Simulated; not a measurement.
# Gaps and forces of glassy 91GeO2-6Al2O3-3Sc2O3 (mol %) (102 atoms) up the ladder of functionals

Aim: see how levels and forces of glassy 91GeO2-6Al2O3-3Sc2O3 (mol %) (102 atoms) change from semilocal to hybrid functionals, and at what cost.

Program: an electronic-structure code. Level of theory: Kohn-Sham DFT, PBE, PAW (set soft_2), plane waves. Results are calculated unless marked as measured.

### 1. Starting point

The cell holds 102 atoms: 29 Ge, 4 Al, 2 Sc and 67 O. Cell: a = 11.376 Å, b = 11.376 Å, c = 11.376 Å, α = 90.0°, β = 90.0°, γ = 90.0°. 102 atoms (29 Ge, 4 Al, 2 Sc, 67 O) placed at random at 3.62 g/cm³, melted at 4000 K for 10 ps at fixed volume with the Morse and Coulomb pair potential with partial charges (Pedone, Malavasi, Menziani, Cormack and Segre, J. Phys. Chem. B 110, 11780 (2006)). Quenched from 2500 K to 300 K at 50 K/ps and fixed volume, held 10 ps at zero pressure.

Limits known from the start: The quench rate of 50 K/ps far exceeds what a furnace or splat quench reaches, so expect more defects and frozen-in strain than in a real sample. The network of bonds at the start is that of the classical potential that made the cell, and needn't be the one that DFT or experiment would give. The Brillouin zone is sampled at Γ only, in a cell whose shortest periodic width is 11 Å.

### 2. Plane-wave single point

This run is the reference for what follows, at a cutoff of 420 eV.

Input file input.yaml:

```yaml
crystal:
  lattice:
    - [11.37571, 0.0, 0.0]
    - [0.0, 11.37571, 0.0]
    - [0.0, 0.0, 11.37571]
  atoms:
    - { symbol: Ge, position: [0.34093, 0.95624, 0.92174] }
    - { symbol: Ge, position: [0.15472, 0.83314, 0.08995] }
    - { symbol: Ge, position: [0.16482, 0.7227, 0.60578] }
    - { symbol: Ge, position: [0.78186, 0.56571, 0.02488] }
    - { symbol: Ge, position: [0.03242, 0.80285, 0.35819] }
    - { symbol: Ge, position: [0.93625, 0.45152, 0.22212] }
    - { symbol: Ge, position: [0.46653, 0.4931, 0.62384] }
    - { symbol: Ge, position: [0.97239, 0.1999, 0.87194] }
    - { symbol: Ge, position: [0.73685, 0.05266, 0.59455] }
    - { symbol: Ge, position: [0.19689, 0.3808, 0.92164] }
    - { symbol: Ge, position: [0.87385, 0.70814, 0.77896] }
    - { symbol: Ge, position: [0.54474, 0.69441, 0.05286] }
    - { symbol: Ge, position: [0.66104, 0.41669, 0.34616] }
    - { symbol: Ge, position: [0.0554, 0.48621, 0.68001] }
    - { symbol: Ge, position: [0.78541, 0.37415, 0.61298] }
    - { symbol: Ge, position: [0.28045, 0.57175, 0.12526] }
    - { symbol: Ge, position: [0.27924, 0.02847, 0.6446] }
    - { symbol: Ge, position: [0.90066, 0.07275, 0.38416] }
    - { symbol: Ge, position: [0.42493, 0.70425, 0.79273] }
    - { symbol: Ge, position: [0.92865, 0.94518, 0.9406] }
    - { symbol: Ge, position: [0.38112, 0.88622, 0.40334] }
    - { symbol: Ge, position: [0.53758, 0.19109, 0.19915] }
    - { symbol: Ge, position: [0.50709, 0.20778, 0.68952] }
    - { symbol: Ge, position: [0.70043, 0.32178, 0.87296] }
    - { symbol: Ge, position: [0.64391, 0.73142, 0.59674] }
    - { symbol: Ge, position: [0.41599, 0.58218, 0.36937] }
    - { symbol: Ge, position: [0.68722, 0.94269, 0.11759] }
    - { symbol: Ge, position: [0.99853, 0.16602, 0.14529] }
    - { symbol: Ge, position: [0.0672, 0.21817, 0.58196] }
    - { symbol: Al, position: [0.26858, 0.05073, 0.1878] }
    - { symbol: Al, position: [0.66026, 0.91226, 0.40425] }
    - { symbol: Al, position: [0.98184, 0.94492, 0.70084] }
    - { symbol: Al, position: [0.4524, 0.22478, 0.95156] }
    - { symbol: Sc, position: [0.75087, 0.68676, 0.28975] }
    - { symbol: Sc, position: [0.18015, 0.47283, 0.4344] }
    - { symbol: O, position: [0.90538, 0.10319, 0.24094] }
    - { symbol: O, position: [0.0535, 0.47683, 0.31306] }
    - { symbol: O, position: [0.1398, 0.12068, 0.18491] }
    - { symbol: O, position: [0.14287, 0.44618, 0.79965] }
    - { symbol: O, position: [0.92267, 0.43286, 0.63038] }
    - { symbol: O, position: [0.29289, 0.92949, 0.28588] }
    - { symbol: O, position: [0.96201, 0.31572, 0.16787] }
    - { symbol: O, position: [0.37545, 0.51082, 0.50203] }
    - { symbol: O, position: [0.78257, 0.2161, 0.60488] }
    - { symbol: O, position: [0.66731, 0.74512, 0.43067] }
    - { symbol: O, position: [0.81738, 0.65304, 0.90608] }
    - { symbol: O, position: [0.42688, 0.08075, 0.94098] }
    - { symbol: O, position: [0.32846, 0.30089, 0.90666] }
    - { symbol: O, position: [0.63522, 0.0732, 0.16372] }
    - { symbol: O, position: [0.39452, 0.14883, 0.20795] }
    - { symbol: O, position: [0.98442, 0.1762, 0.45763] }
    - { symbol: O, position: [0.49917, 0.34516, 0.63153] }
    - { symbol: O, position: [0.40419, 0.73524, 0.39494] }
    - { symbol: O, position: [0.72066, 0.40591, 0.48271] }
    - { symbol: O, position: [0.30162, 0.5452, 0.27628] }
    - { symbol: O, position: [0.41684, 0.55593, 0.74584] }
    - { symbol: O, position: [0.78746, 0.46215, 0.27825] }
    - { symbol: O, position: [0.51422, 0.94674, 0.38344] }
    - { symbol: O, position: [0.37794, 0.15188, 0.66171] }
    - { symbol: O, position: [0.01041, 0.24064, 0.73009] }
    - { symbol: O, position: [0.6795, 0.89858, 0.56763] }
    - { symbol: O, position: [0.32302, 0.93984, 0.53272] }
    - { symbol: O, position: [0.04891, 0.87141, 0.99229] }
    - { symbol: O, position: [0.75917, 0.04863, 0.4308] }
    - { symbol: O, position: [0.90771, 0.54788, 0.10968] }
    - { symbol: O, position: [0.52936, 0.77209, 0.69932] }
    - { symbol: O, position: [0.91818, 0.71349, 0.34672] }
    - { symbol: O, position: [0.13233, 0.34825, 0.55815] }
    - { symbol: O, position: [0.57412, 0.84503, 0.07349] }
    - { symbol: O, position: [0.55048, 0.52263, 0.33101] }
    - { symbol: O, position: [0.77689, 0.69804, 0.66664] }
    - { symbol: O, position: [0.5934, 0.29069, 0.30101] }
    - { symbol: O, position: [0.60911, 0.10222, 0.65499] }
    - { symbol: O, position: [0.5693, 0.23852, 0.83539] }
    - { symbol: O, position: [0.89564, 0.85256, 0.81896] }
    - { symbol: O, position: [0.72543, 0.43357, 0.97123] }
    - { symbol: O, position: [0.21194, 0.69514, 0.07783] }
    - { symbol: O, position: [0.80037, 0.92696, 0.02308] }
    [... 18 atom lines left out ...]
    - { symbol: O, position: [0.22916, 0.46659, 0.03839] }
    - { symbol: O, position: [0.96195, 0.1023, 0.01655] }
    - { symbol: O, position: [0.87381, 0.0012, 0.62938] }
    - { symbol: O, position: [0.72856, 0.8736, 0.25502] }
    - { symbol: O, position: [0.14931, 0.09813, 0.61284] }
    - { symbol: O, position: [0.82693, 0.24245, 0.87625] }
kpoints:
  mp_grid: { grid: [1, 1, 1] }
hamiltonian:
  xc: pbe
scf:
  occupations: { method: gaussian, width: 0.05 }
output:
  forces: true
  stress: true
  populations: true
  dos:
    method: { smearing: { sigma: 0.08 } }
    de: 0.1
    projected: { site_lists: { Al: [Al], Ge: [Ge], O: [O], Sc: [Sc] } }
  eigenvalues: true
  write_density: true
  write_potential: true
  volumetric_format: npy
```

Started as:

```sh
> dft run input.yaml --threads 4 --pin off --max-ram 8192MiB --backend cpu --events-out ev --progress --plain --runs-dir out
```

Numbers of over 12 decimals in the logs are rounded to 6 here.

Output:

```text
Engine: dft, aarch64-unknown-linux-gnu
Pseudopotentials: kind: paw
Pseudopotential: Ge, paw, valence charge 14, recommended cutoff 420 eV (normal), Ge.paw
Pseudopotential: Al, paw, valence charge 3, recommended cutoff 420 eV (normal), Al.paw
Pseudopotential: Sc, paw, valence charge 11, recommended cutoff 420 eV (normal), Sc.paw
Pseudopotential: O, paw, valence charge 6, recommended cutoff 420 eV (normal), O.paw
[... 5 lines on functional and potentials left out ...]
Crystal: 102 atoms, lattice volume = 1472.094 Å³
Basis set: ecut = 420 eV, 28671 PW (Γ), exchange–correlation on 160×160×160 points (8 copies of the dense FFT grid, shifted against one another)
Bands: 523, of which v1, the nominal top of the filled ones, is band 421 counted from 1 (420 counted from 0)
Symmetry: 1 space group operations
Space group: P1 (ITA 1), of the structure as read, at distance tolerance 1.1e-4 Å
k-points: 1
[... 9 lines on functional and potentials left out ...]
Initial density: superposition of atomic densities (neutral atoms: chi_scale 0, normalization atom), corrected by the library's trained network
Initial wavefunctions: pseudopotential atomic-orbital guess
Functional: x = pbe(κ = 0.804, μ = 0.219515), c = pbe(β = 0.066725)
SCF iter   1: F=—  HF=-168989.128308 eV  |F-HF|=—  |Δ(HF+E_count)|=         —  Δρ=3.23e-3  dr2=1.84e-1  ethr=1.77e-3  ⟨swp⟩=6.0  Hψ=2061  notcnv=0  defer=60
preconditioner: auto → Resta (q_TF=auto, 2.486 Å⁻¹)  ε∞=2.9  [insulator: Δε(μ)=1.268 eV  Ē_g=20.349 eV  σ=0.050 eV  W_gap=1.00  n_scr=388 (ndim 8)  ℏωp=28.0 eV  f_vac=0.227  D(μ)=0.00/eV (n_scr^D=0)  ε∞_Penn≈2.9]
SCF iter   2: F=—  HF=-168989.108170 eV  |F-HF|=—  |Δ(HF+E_count)|=   2.01e-2  Δρ=1.76e-3  dr2=3.45e-2  ethr=2.19e-5  ⟨swp⟩=2.0  Hψ=807  notcnv=0  defer=90
SCF iter   3: F=—  HF=-168989.108896 eV  |F-HF|=—  |Δ(HF+E_count)|=   7.26e-4  Δρ=7.34e-4  dr2=9.84e-3  ethr=4.09e-6  ⟨swp⟩=2.0  Hψ=669  notcnv=0  defer=90
SCF iter   4: F=—  HF=-168989.109081 eV  |F-HF|=—  |Δ(HF+E_count)|=   1.85e-4  Δρ=2.67e-4  dr2=1.03e-3  ethr=1.17e-6  ⟨swp⟩=2.0  Hψ=666  notcnv=0  defer=90
SCF iter   5: F=—  HF=-168989.109138 eV  |F-HF|=—  |Δ(HF+E_count)|=   5.66e-5  Δρ=1.36e-4  dr2=2.66e-4  ethr=1.22e-7  ⟨swp⟩=3.0  Hψ=812  notcnv=0  defer=90
SCF iter   6: F=—  HF=-168989.109192 eV  |F-HF|=—  |Δ(HF+E_count)|=   5.44e-5  Δρ=4.15e-5  dr2=2.58e-5  ethr=3.16e-8  ⟨swp⟩=2.0  Hψ=845  notcnv=0  defer=90
SCF iter   7: F=—  HF=-168989.109254 eV  |F-HF|=—  |Δ(HF+E_count)|=   6.15e-5  Δρ=1.97e-5  dr2=5.33e-6  ethr=3.07e-9  ⟨swp⟩=2.0  Hψ=944  notcnv=0  defer=97
SCF iter   8: F=—  HF=-168989.109257 eV  |F-HF|=—  |Δ(HF+E_count)|=   3.21e-6  Δρ=7.59e-6  dr2=8.48e-7  ethr=6.33e-10  ⟨swp⟩=2.0  Hψ=666  notcnv=0  defer=97
SCF iter   9: F=—  HF=-168989.109257 eV  |F-HF|=—  |Δ(HF+E_count)|=   4.17e-7  Δρ=2.84e-6  dr2=1.17e-7  ethr=1.01e-10  ⟨swp⟩=2.0  Hψ=828  notcnv=0  defer=97
SCF iter  10: F=-168989.109257 eV  HF=-168989.109257 eV  |F-HF|=1.10e-8  |Δ(HF+E_count)|=   8.25e-8  Δρ=1.17e-6  dr2=2.03e-8  ethr=1.19e-11  ⟨swp⟩=15.0  Hψ=3780  notcnv=0
SCF 1 converged in 10 iterations: F = -168989.109257 eV  dr2 = 2.03e-8
  greatest PAW one-centre occupation: 0.999 electrons in one spin orbital (limit 2), on the Ge atom at site 8 (counted from 0), in its partial waves of l = 2
SCF converged after 10 iterations
Free energy (F): -168989.109257 eV
Harris-Foulkes:  -168989.109257 eV  (|F-HF|=1.10e-8)
Internal energy: -168989.109257 eV  (E = F + TS)
E sigma→0 (E₀):  -168989.109257 eV
Fermi energy:    5.546726 eV
--- Per-component energies (eV) ---
  E_band       = -7844.113625
  E_kinetic    = 15679.084246
  E_local      = -124480.360218  (includes V_loc(G=0)·N_el)
  E_nonlocal   = 15807.887929
  E_hartree    = 52872.215991
  E_xc         = -7456.836975
  E_vxc        = -8505.348703  (∫ρ·V_xc dr)
  E_paw        = -73192.703742  (= ΣΔE_a)
  E_vpaw       = -12089.985087  (= ΣTr[D̂ρ^β])
  E_aug_tail   = 0.178479  (compensation charges beyond the density's cutoff)
  E_ewald      = -48218.574968
  E_smearing   = -0.000000  (= −TS)
  E_closure    = 0.000000  (closes the sum)
  Σ components = -168989.109257   (vs F -168989.109257, Δ=0.00e0)
--- Forces (eV/Å), atoms counted from 1 ---
  atom   1  Ge     1.78388972     0.57127638    -2.92689588
  atom   2  Ge    -0.80615298    -0.65460832     1.16137013
  atom   3  Ge     0.42301848     1.93083372    -0.27856092
  atom   4  Ge     0.08876418    -0.34085427    -2.23639561
  atom   5  Ge    -0.14971018     2.28402070     1.65549063
  atom   6  Ge    -0.28428010    -0.72014709     1.09286748
  atom   7  Ge     2.31656194     0.36833492     0.56031971
  atom   8  Ge     1.29812160    -1.08011698    -0.12844981
  atom   9  Ge     1.03671678     1.07419363    -0.23813252
  atom  10  Ge     0.90399853    -3.69768211    -1.46895200
  atom  11  Ge    -0.46341363    -1.75816101    -0.41717093
  atom  12  Ge     0.06115792     1.68280944    -0.59259990
  atom  13  Ge    -0.52525310    -1.11299369     1.05842155
  atom  14  Ge    -1.81235796    -0.21234994     2.44866939
[...]
atom 101  O      0.11734153    -2.03437695    -0.15154359
  atom 102  O     -0.19243330    -1.20104714     0.83582097
  max |Σ_I F_I| component: 6.86e-5 eV/Å
--- Stress (GPa, compression-positive) ---
        6.661298       0.190673      -1.214021
        0.190671       5.813505      -0.757430
       -1.214021      -0.757431       8.129954
  P = ⅓ Tr σ = 6.8683 GPa (68.683 kbar)
--- Band table (eV) ---
  k-point 0: bands = ["-45.8095", "-44.4828", "-24.5225", "-24.4517", [... 507 levels ...], "13.5359", "13.5732", "13.5852", "13.6386", "13.7299", "13.7554", "13.8132", "13.8622", "13.9045", "13.9670", "13.9729", "14.0147"]
--- Löwdin populations: 102 sites ---
  site symbol       q [e]
     0     Ge     12.3497
     1     Ge     12.3383
     2     Ge     12.4187
[...]
101      O      6.7571
  spilling = 0.005171 (of n_electrons = 842.000000)
```

Elapsed: 43 s, on 4 threads of Arm Neoverse V1, shared host; peak memory 2.3 GiB; 2.5 min of CPU time.

In the SCF lines HF is the Harris–Foulkes energy and dr2 the Hartree energy of the density residual, in eV; the loop may stop once dr2 is under the threshold and the program's other checks hold. Hψ counts applications of the Hamiltonian.

Numbers from this run:

- free energy: -168989.1093 eV
- free energy per atom: -1656.7560 eV/atom
- SCF cycles: 10
- pressure: 6.868 GPa
- r.m.s. force component: 1.305 eV/Å
- longest force: 4.686 eV/Å
- Fermi energy: 5.547 eV
- gap (highest filled to lowest empty level): 0.9786 eV
- spilling of the projection: 0.005171

The r.m.s. force component of 1.3 eV/Å and the pressure of 6.9 GPa set the scale for the differences below.

(Continued in part 2 of 3.)

[Logs are printed without paths, hosts, clocks, repeated set-up lines and the standing remarks that a program may print on its own settings, such as how far it seeks lower states.]

[Hosts, paths, dates, database ids (printed as entryN), source tags and the programs' standing remarks are cut or masked in the printed files.]
